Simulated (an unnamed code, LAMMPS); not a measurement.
# How settings change the result for Al2O3 with crystalline order left by the classical run (155 atoms)

One fixed geometry of Al2O3 with crystalline order left by the classical run (155 atoms) is solved on a ladder of settings. A setting counts as converged where the r.m.s. difference of forces stays under 1 % of the r.m.s. force.

Main program and level: unnamed code; Kohn-Sham DFT, PBE, PAW (set soft_2), plane waves.

Measured values to set the calculation against. The mean number of oxygen atoms around aluminium in anodized alumina glass was determined from the peak areas of a solid-state aluminium NMR spectrum (“Structure of alumina glass”, 2022, PMC8752723): number of O about Al 4.73.

### 1. The structure

The cell holds 155 atoms: 62 Al and 93 O. Cell: a = 11.604 Å, b = 11.604 Å, c = 11.604 Å, α = 90.0°, β = 90.0°, γ = 90.0°. 155 atoms (62 Al, 93 O) placed at random at 3.36 g/cm³, melted at 5000 K for 10 ps at fixed volume with the Morse and Coulomb pair potential with partial charges (Pedone, Malavasi, Menziani, Cormack and Segre, J. Phys. Chem. B 110, 11780 (2006)). Quenched from 5000 K to 300 K at 20 K/ps and fixed volume, held 5 ps, then minimised at fixed cell.

Limits known from the start: The quench rate of 20 K/ps is many orders above laboratory rates, so the cell is likely richer in defects and strain than a real sample. The network of bonds at the start is that of the classical potential that made the cell, and needn't be the one that DFT or experiment would give. Only the Γ point is sampled, in a cell whose shortest periodic width is 12 Å.

### 2. The classical run that made the cell

A classical potential supplies the starting structure, since it reaches far longer times than DFT.

This step: classical MD, Morse and Coulomb pair potential with partial charges (Pedone, Malavasi, Menziani, Cormack and Segre, J. Phys. Chem. B 110, 11780 (2006)) (LAMMPS 22 Jul 2025 - Update 4).

in.lmp

```
# melt-quench of Al62O93
units metal
atom_style charge
boundary p p p
region box block 0 11.6041 0 11.6041 0 11.6041
create_box 2 box
mass 1 26.9815   # Al
mass 2 15.9990   # O
create_atoms 1 random 62 207889 NULL overlap 1.5 maxtry 2000
create_atoms 2 random 93 207896 NULL overlap 1.5 maxtry 2000
pair_style hybrid/overlay pedone 5.5 coul/long 8.0
pair_coeff * * coul/long
pair_coeff 1 2 pedone 0.361581 1.900442 2.164818 0.9   # Al-O
pair_coeff 2 2 pedone 0.042395 1.379316 3.618701 22   # O-O
set type 1 charge 1.8
set type 2 charge -1.2
kspace_style pppm 1.0e-4
neigh_modify delay 0 every 1 check yes
thermo_style custom step time temp pe press density
thermo_modify norm yes
timestep 0.002
thermo 100
min_style cg
minimize 1e-4 1e-4 200 2000
reset_timestep 0
velocity all create 5000 207890 mom yes dist gaussian
fix lim all nve/limit 0.05
fix lan all langevin 5000 5000 0.2 207891 zero yes
thermo 500
run 1000 post no
unfix lim
unfix lan
thermo 833
fix md all nvt temp 5000 5000 0.2
run 5000 post no
unfix md
thermo 11750
fix md all nvt temp 5000 300 0.2
run 117500 post no
unfix md
thermo 1250
fix md all nvt temp 300 300 0.2
run 2500 post no
unfix md
thermo 100
min_style cg
minimize 0 1e-3 2000 20000
write_dump all custom glass.dump id type xs ys zs modify sort id
```

Launch:

```
> lmp -in in.lmp -log none -nocite
```

Numbers of over 12 decimals in the logs are rounded to 6 here.

What it wrote:

```text
LAMMPS (22 Jul 2025 - Update 4)
Created orthogonal box = (0 0 0) to (11.6041 11.6041 11.6041)
Created 62 atoms
Created 93 atoms
PPPM initialization ...
  G vector (1/distance) = 0.37656492
  grid = 12 12 12
  estimated relative force accuracy = 7.7662728e-05
   Step          Time           Temp          PotEng         Press         Density
         0   0              0             -1.8837929      987064.43      3.3589705
        75   0.15           0             -13.522055     -12886.412      3.3589705
Minimization stats:
  Stopping criterion = energy tolerance
[... 36 lines left out ...]
    125000   250            308.36767     -13.618465     -104421.14      3.3589705
    126000   252            303.05116     -13.612598     -107241.28      3.3589705
   Step          Time           Temp          PotEng         Press         Density
    126000   252            303.05116     -13.612598     -107241.28      3.3589705
    126015   252.03         303.05116     -13.652664     -114708.29      3.3589705
Minimization stats:
  Stopping criterion = linesearch alpha is zero
  Energy initial, next-to-last, final =
     -13.6125980469525  -13.6526641389111  -13.6526641389111
  Force two-norm initial, final = 15.001312 0.50415502
  Iterations, force evaluations = 15 61
```

### 3. Plane-wave single point

The first run fixes the reference, at a cutoff of 420 eV.

input.yaml

```yaml
crystal:
  lattice:
    - [11.6041, 0.0, 0.0]
    - [0.0, 11.6041, 0.0]
    - [0.0, 0.0, 11.6041]
  atoms:
    - { symbol: Al, position: [0.65499, 0.2939, 0.50163] }
    - { symbol: Al, position: [0.72357, 0.22273, 0.01758] }
    - { symbol: Al, position: [0.77202, 0.03779, 0.86618] }
    - { symbol: Al, position: [0.65736, 0.97354, 0.11189] }
    - { symbol: Al, position: [0.00908, 0.39387, 0.57835] }
    - { symbol: Al, position: [0.48205, 0.50672, 0.70734] }
    - { symbol: Al, position: [0.48673, 0.23284, 0.91953] }
    - { symbol: Al, position: [0.20288, 0.84809, 0.97004] }
    - { symbol: Al, position: [0.17599, 0.29775, 0.24795] }
    - { symbol: Al, position: [0.01322, 0.87108, 0.48796] }
    - { symbol: Al, position: [0.96584, 0.10639, 0.17744] }
    - { symbol: Al, position: [0.76277, 0.01977, 0.61092] }
    - { symbol: Al, position: [0.99412, 0.94558, 0.7825] }
    - { symbol: Al, position: [0.26401, 0.38502, 0.64823] }
    - { symbol: Al, position: [0.28947, 0.0911, 0.81997] }
    - { symbol: Al, position: [0.37488, 0.99455, 0.56854] }
    - { symbol: Al, position: [0.21413, 0.84328, 0.69023] }
    - { symbol: Al, position: [0.41101, 0.98545, 0.03117] }
    - { symbol: Al, position: [0.88511, 0.67472, 0.38338] }
    - { symbol: Al, position: [0.0941, 0.44347, 0.8922] }
    - { symbol: Al, position: [0.43076, 0.75844, 0.89297] }
    - { symbol: Al, position: [0.84615, 0.25706, 0.71993] }
    - { symbol: Al, position: [0.92353, 0.16142, 0.45703] }
    - { symbol: Al, position: [0.47176, 0.49833, 0.96088] }
    - { symbol: Al, position: [0.61604, 0.86978, 0.47794] }
    - { symbol: Al, position: [0.48096, 0.22514, 0.17716] }
    - { symbol: Al, position: [0.04834, 0.51472, 0.23071] }
    - { symbol: Al, position: [0.47532, 0.22754, 0.67135] }
    - { symbol: Al, position: [0.70596, 0.5511, 0.55415] }
    - { symbol: Al, position: [0.23774, 0.50114, 0.42482] }
    - { symbol: Al, position: [0.44422, 0.73765, 0.60638] }
    - { symbol: Al, position: [0.64992, 0.66316, 0.82775] }
    [... 117 atom lines left out ...]
    - { symbol: O, position: [0.626, 0.28127, 0.91226] }
    - { symbol: O, position: [0.9591, 0.50265, 0.1029] }
    - { symbol: O, position: [0.51918, 0.32912, 0.44228] }
    - { symbol: O, position: [0.55922, 0.51347, 0.57315] }
    - { symbol: O, position: [0.67862, 0.01951, 0.74731] }
    - { symbol: O, position: [0.83589, 0.17147, 0.84077] }
kpoints:
  mp_grid: { grid: [1, 1, 1] }
hamiltonian:
  xc: pbe
scf:
  occupations: { method: fixed }
output:
  forces: true
  stress: true
  populations: true
  dos:
    method: { smearing: { sigma: 0.08 } }
    de: 0.1
    projected: { site_lists: { Al: [Al], O: [O] } }
  eigenvalues: true
  write_density: true
  write_potential: true
  volumetric_format: npy
```

Launch:

```
> dft run input.yaml --threads 4 --pin off --max-ram 8192MiB --backend cpu --events-out ev --progress --plain --runs-dir out
```

What it wrote:

```text
Engine: dft, aarch64-unknown-linux-gnu
Pseudopotentials: kind: paw
Pseudopotential: Al, paw, valence charge 3, recommended cutoff 420 eV (normal), Al.paw
Pseudopotential: O, paw, valence charge 6, recommended cutoff 420 eV (normal), O.paw
[... 5 lines on functional and potentials left out ...]
Crystal: 155 atoms, lattice volume = 1562.552 Å³
Basis set: ecut = 420 eV, 30647 PW (Γ), exchange–correlation on 160×160×160 points (8 copies of the dense FFT grid, shifted against one another)
Bands: 527, of which v1, the nominal top of the filled ones, is band 372 counted from 1 (371 counted from 0)
Symmetry: 1 space group operations
Space group: P1 (ITA 1), of the structure as read, at distance tolerance 1.2e-4 Å
k-points: 1
[... 5 lines on functional and potentials left out ...]
Initial density: superposition of atomic densities (neutral atoms: chi_scale 0, normalization atom), corrected by the library's trained network
Initial wavefunctions: pseudopotential atomic-orbital guess
Functional: x = pbe(κ = 0.804, μ = 0.219515), c = pbe(β = 0.066725)
SCF iter   1: F=—  HF=-86307.099632 eV  |F-HF|=—  |Δ(HF+E_count)|=         —  Δρ=2.18e-3  dr2=8.53e-2  ethr=1.77e-3  ⟨swp⟩=5.0  Hψ=1894  notcnv=0  defer=152
preconditioner: auto → Resta (q_TF=auto, 2.411 Å⁻¹)  ε∞=3.6  [insulator: Δε(μ)=3.669 eV  Ē_g=15.925 eV  n_scr=364 (ndim 8)  ℏωp=25.6 eV  f_vac=0.002  ε∞_Penn≈3.6]
SCF iter   2: F=—  HF=-86307.099536 eV  |F-HF|=—  |Δ(HF+E_count)|=   9.58e-5  Δρ=1.17e-3  dr2=2.04e-2  ethr=1.15e-5  ⟨swp⟩=2.0  Hψ=981  notcnv=0  defer=153
SCF iter   3: F=—  HF=-86307.104955 eV  |F-HF|=—  |Δ(HF+E_count)|=   5.42e-3  Δρ=4.94e-4  dr2=4.76e-3  ethr=2.75e-6  ⟨swp⟩=2.0  Hψ=668  notcnv=0  defer=153
SCF iter   4: F=—  HF=-86307.104918 eV  |F-HF|=—  |Δ(HF+E_count)|=   3.78e-5  Δρ=1.34e-4  dr2=2.43e-4  ethr=6.39e-7  ⟨swp⟩=2.0  Hψ=671  notcnv=0  defer=153
SCF iter   5: F=—  HF=-86307.104940 eV  |F-HF|=—  |Δ(HF+E_count)|=   2.22e-5  Δρ=7.50e-5  dr2=6.72e-5  ethr=3.26e-8  ⟨swp⟩=2.0  Hψ=677  notcnv=0  defer=148
SCF iter   6: F=—  HF=-86307.105094 eV  |F-HF|=—  |Δ(HF+E_count)|=   1.54e-4  Δρ=1.90e-5  dr2=4.52e-6  ethr=9.03e-9  ⟨swp⟩=3.0  Hψ=842  notcnv=0  defer=148
SCF iter   7: F=—  HF=-86307.105096 eV  |F-HF|=—  |Δ(HF+E_count)|=   1.42e-6  Δρ=5.95e-6  dr2=4.59e-7  ethr=6.08e-10  ⟨swp⟩=2.0  Hψ=677  notcnv=0  defer=148
SCF iter   8: F=—  HF=-86307.105096 eV  |F-HF|=—  |Δ(HF+E_count)|=   3.71e-7  Δρ=4.37e-6  dr2=2.27e-7  ethr=1.34e-11  ⟨swp⟩=21.0  Hψ=4598  notcnv=0
SCF iter   9: F=-86307.105096 eV  HF=-86307.105096 eV  |F-HF|=4.25e-9  |Δ(HF+E_count)|=   3.27e-8  Δρ=7.15e-7  dr2=6.71e-9  ethr=1.34e-11  ⟨swp⟩=6.0  Hψ=2734  notcnv=0
SCF 1 converged in 9 iterations: F = -86307.105096 eV  dr2 = 6.71e-9
  greatest PAW one-centre occupation: 0.864 electrons in one spin orbital (limit 2), on the O atom at site 151 (counted from 0), in its partial waves of l = 0
SCF converged after 9 iterations
Free energy (F): -86307.105096 eV
Harris-Foulkes:  -86307.105096 eV  (|F-HF|=4.25e-9)
Internal energy: -86307.105096 eV  (E = F + TS)
E sigma→0 (E₀):  -86307.105096 eV
Fermi energy:    6.488327 eV
--- Per-component energies (eV) ---
  E_band       = -399.000439
  E_kinetic    = 18169.156923
  E_local      = -35463.596277  (includes V_loc(G=0)·N_el)
  E_nonlocal   = 5050.513133
  E_hartree    = 13087.607751
  E_xc         = -9446.441311
  E_vxc        = -10713.117308  (∫ρ·V_xc dr)
  E_paw        = -43738.767299  (= ΣΔE_a)
  E_vpaw       = -3617.403930  (= ΣTr[D̂ρ^β])
  E_aug_tail   = 0.234344  (compensation charges beyond the density's cutoff)
  E_ewald      = -33965.812359
  E_smearing   = -0.000000  (= −TS)
  E_closure    = 0.000000  (closes the sum)
  Σ components = -86307.105096   (vs F -86307.105096, Δ=0.00e0)
--- Forces (eV/Å), atoms counted from 1 ---
  atom   1  Al    -0.45490030     0.19668244     0.08068227
  atom   2  Al    -0.30528662     0.18690104     0.16090830
  atom   3  Al    -0.18665614    -0.26993890    -0.14745606
  atom   4  Al    -0.04725490     0.07343127    -0.33723368
  atom   5  Al    -0.28311810     0.00986413    -0.13897986
  atom   6  Al    -0.25673441     0.25412429    -0.02106572
  atom   7  Al    -0.27934324     0.18796434     0.66112290
  atom   8  Al     0.29548888    -0.52542055     0.03681679
  atom   9  Al    -0.41874029     0.19663541    -0.22073725
  atom  10  Al     0.06662609    -0.62609288    -0.49893190
  atom  11  Al     0.24097378     0.51550930     0.01812870
  atom  12  Al     0.06150841    -1.09281897     0.53515402
  atom  13  Al    -0.64035051    -0.09729833    -0.11521915
  atom  14  Al    -0.07750855     0.37885253     0.27391663
[...]
atom 154  O     -0.32726414     0.71933181    -0.38294272
  atom 155  O      0.37224415     0.20681108     0.84464615
  max |Σ_I F_I| component: 7.87e-5 eV/Å
--- Stress (GPa, compression-positive) ---
        5.173323      -0.535935       2.274453
       -0.535922       0.826075      -2.324135
        2.274453      -2.324117      -1.043702
  P = ⅓ Tr σ = 1.6519 GPa (16.519 kbar)
--- Band table (eV) ---
  k-point 0: bands = ["-13.0046", "-12.7842", "-12.6689", "-12.6112", [... 511 levels ...], "17.5705", "17.6107", "17.6177", "17.6566", "17.7033", "17.7513", "17.7553", "17.7626", "17.7860", "17.8335", "17.8442", "17.8721"]
--- Löwdin populations: 155 sites ---
  site symbol       q [e]
     0     Al      1.6424
     1     Al      1.6965
     2     Al      1.6399
[...]
154      O      6.8447
  spilling = 0.008177 (of n_electrons = 744.000000)
```

Elapsed: 58 s, on 4 threads of Arm Neoverse V1, shared host; peak memory 2.3 GiB; 3.7 min of CPU time.

The column dr2 measures how far the density is from self-consistency, as an energy; F and HF (Harris–Foulkes) agree once it is small.

Numbers from this run:

```yaml
free_energy: -86307.1051 eV
free_energy_per_atom: -556.8200 eV/atom
scf_cycles: 9
pressure: 1.652 GPa
r_m_s_force_component: 0.4072 eV/Å
longest_force: 1.614 eV/Å
fermi_energy: 6.488 eV
spacing_of_highest_filled_and_lowest_empty_level: 3.58 eV
spilling_of_the_projection: 0.008177
```

The r.m.s. force component of 0.41 eV/Å and the pressure of 1.7 GPa set the scale for the differences below.

### 4. R2SCAN+rVV10 (500 eV)

The model changes to r2SCAN+rVV10: the semilocal functional is swapped along with the treatment of dispersion, so the differences belong to both. Besides, the cutoff goes from 420 to 500 eV.

This step: Kohn-Sham DFT, r2SCAN+rVV10, PAW (set soft_2), plane waves (unnamed code).

Changes to input.yaml since step 3:

```diff
@@ -10,3 +10,4 @@
 hamiltonian:
-  xc: pbe
+  xc: r2scan
+  dispersion: rvv10
 scf:
@@ -22,4 +23 @@
   eigenvalues: true
-  write_density: true
-  write_potential: true
-  volumetric_format: npy
```

What it wrote:

```text
[...]
Crystal: 155 atoms, lattice volume = 1562.552 Å³
Basis set: ecut = 500 eV, 39607 PW (Γ), exchange–correlation on 384×384×384 points (64 copies of the dense FFT grid, shifted against one another)
Bands: 527, of which v1, the nominal top of the filled ones, is band 372 counted from 1 (371 counted from 0)
Symmetry: 1 space group operations
[...]
k-points: 1
[... 3 lines on functional and potentials left out ...]
rVV10 density: all electrons in the spheres
[...]
SCF iter   1: F=—  HF=-86571.131665 eV  |F-HF|=—  |Δ(HF+E_count)|=         —  Δρ=6.90e-3  dr2=7.50e-1  dr2_τ=8.88e0  ethr=1.77e-3  ⟨swp⟩=5.0  Hψ=1866  notcnv=0  defer=151
[...]
SCF iter   8: F=—  HF=-86576.846264 eV  |F-HF|=—  |Δ(HF+E_count)|=   2.82e-7  Δρ=4.36e-6  dr2=2.39e-7  dr2_τ=2.63e-8  ethr=2.59e-10  ⟨swp⟩=2.0  Hψ=704  notcnv=0  defer=148
SCF iter   9: F=-86576.846264 eV  HF=-86576.846264 eV  |F-HF|=1.67e-8  |Δ(HF+E_count)|=   6.80e-9  Δρ=1.55e-6  dr2=2.88e-8  dr2_τ=4.56e-9  ethr=1.34e-11  ⟨swp⟩=17.0  Hψ=3266  notcnv=0
SCF 1 converged in 9 iterations: F = -86576.846264 eV  dr2 = 2.88e-8
[...]
SCF converged after 9 iterations
Free energy (F): -86576.846264 eV
[...]
Internal energy: -86576.846264 eV  (E = F + TS)
E sigma→0 (E₀):  -86576.846264 eV
Fermi energy:    6.089590 eV
[...]
Σ components = -86576.846264   (vs F -86576.846264, Δ=0.00e0)
--- Forces (eV/Å), atoms counted from 1 ---
  atom   1  Al    -0.54705065     0.22317690     0.00490818
  atom   2  Al    -0.33262000     0.20616944     0.22235996
  atom   3  Al    -0.18377140    -0.15844942    -0.09456325
  atom   4  Al    -0.12702652     0.02515037    -0.34376758
[...]
atom 155  O      0.29868971     0.13880239     0.73470719
  max |Σ_I F_I| component: 6.08e-5 eV/Å
--- Stress (GPa, compression-positive) ---
       -1.688149      -0.543737       2.111173
       -0.543739      -5.922272      -2.255831
        2.111206      -2.255874      -8.327013
  P = ⅓ Tr σ = -5.3125 GPa (-53.125 kbar)
--- Band table (eV) ---
[...]
--- Löwdin populations: 155 sites ---
  site symbol       q [e]
     0     Al      1.5952
     1     Al      1.6388
     2     Al      1.5905
[...]
154      O      6.8778
  spilling = 0.008539 (of n_electrons = 744.000000)
```

The job ended after 3.3 min (4 threads; peak memory 5.5 GiB; 13 min of CPU time).

Keys that differ from the reference: hamiltonian.dispersion = "rvv10" and hamiltonian.xc = "r2scan".

Forces differ from the reference by 56 meV/Å r.m.s., 14 % of their size; the pressure by -7.0 GPa and the gap by +0.69 eV. It took 3.3 min and 9 cycles; the reference's time can't be set against it, since the two runs asked for unlike analyses.

### 5. Cutoff 600 eV

A higher cutoff tests whether the basis of the reference is converged. It goes from 420 to 600 eV.

This step: Kohn-Sham DFT, PBE, PAW (set soft_2), plane waves (unnamed code).

input.yaml, the sections that differ from step 4:

```yaml
hamiltonian:
  xc: pbe
output:
  forces: true
  stress: true
  populations: intrinsic
  dos:
    method: { smearing: { sigma: 0.08 } }
    de: 0.1
    projected: { site_lists: { Al: [Al], O: [O] } }
  eigenvalues: true
basis:
  ecutwfc: "600 eV"
# crystal, kpoints, scf: as in step 4
```

What it wrote:

```text
[...]
Crystal: 155 atoms, lattice volume = 1562.552 Å³
Basis set: ecut = 600 eV, 52179 PW (Γ), exchange–correlation on 192×192×192 points (8 copies of the dense FFT grid, shifted against one another)
Bands: 527, of which v1, the nominal top of the filled ones, is band 372 counted from 1 (371 counted from 0)
Symmetry: 1 space group operations
[...]
k-points: 1
[...]
SCF iter   1: F=—  HF=-86307.631417 eV  |F-HF|=—  |Δ(HF+E_count)|=         —  Δρ=2.32e-3  dr2=8.68e-2  ethr=1.77e-3  ⟨swp⟩=5.0  Hψ=1894  notcnv=0  defer=152
[...]
SCF iter   8: F=—  HF=-86307.633930 eV  |F-HF|=—  |Δ(HF+E_count)|=   3.04e-7  Δρ=4.30e-6  dr2=2.19e-7  ethr=1.34e-11  ⟨swp⟩=17.0  Hψ=3491  notcnv=0
SCF iter   9: F=-86307.633930 eV  HF=-86307.633930 eV  |F-HF|=4.31e-9  |Δ(HF+E_count)|=   2.05e-8  Δρ=7.01e-7  dr2=6.54e-9  ethr=1.34e-11  ⟨swp⟩=2.0  Hψ=1518  notcnv=0
SCF 1 converged in 9 iterations: F = -86307.633930 eV  dr2 = 6.54e-9
[...]
SCF converged after 9 iterations
Free energy (F): -86307.633930 eV
[...]
Internal energy: -86307.633930 eV  (E = F + TS)
E sigma→0 (E₀):  -86307.633930 eV
Fermi energy:    6.488407 eV
[...]
Σ components = -86307.633930   (vs F -86307.633930, Δ=0.00e0)
--- Forces (eV/Å), atoms counted from 1 ---
  atom   1  Al    -0.45472059     0.19702952     0.08067224
  atom   2  Al    -0.30522101     0.18656942     0.16122957
  atom   3  Al    -0.18661154    -0.27024117    -0.14738349
  atom   4  Al    -0.04661104     0.07360891    -0.33724390
[...]
atom 155  O      0.37165082     0.20591409     0.84618339
  max |Σ_I F_I| component: 2.23e-5 eV/Å
--- Stress (GPa, compression-positive) ---
        5.169587      -0.537167       2.275498
       -0.537153       0.820899      -2.324506
        2.275499      -2.324489      -1.043828
  P = ⅓ Tr σ = 1.6489 GPa (16.489 kbar)
--- Band table (eV) ---
[...]
--- intrinsic populations: 155 sites ---
  site symbol       q [e]
     0     Al      1.6499
     1     Al      1.7027
     2     Al      1.6473
[...]
154      O      6.9081
  spilling = 0.000000 (of n_electrons = 744.000000)
```

Wall time 84 s (4 threads); peak memory 3.6 GiB; 5.3 min of CPU time.

Forces differ from the reference by 0.65 meV/Å r.m.s., 0.16 % of their size, well within a tolerance of 1 %; the energy by -3.4 meV/atom. It took 84 s and 9 cycles; the reference's time can't be set against it, since the two runs asked for unlike analyses.

(Continued in part 2 of 4.)

[Logs are printed without paths, hosts, clocks, repeated set-up lines and the standing remarks that a program may print on its own settings, such as how far it seeks lower states.]

[Hosts, paths, dates, database ids (printed as entryN), source tags and the programs' standing remarks are cut or masked in the printed files.]
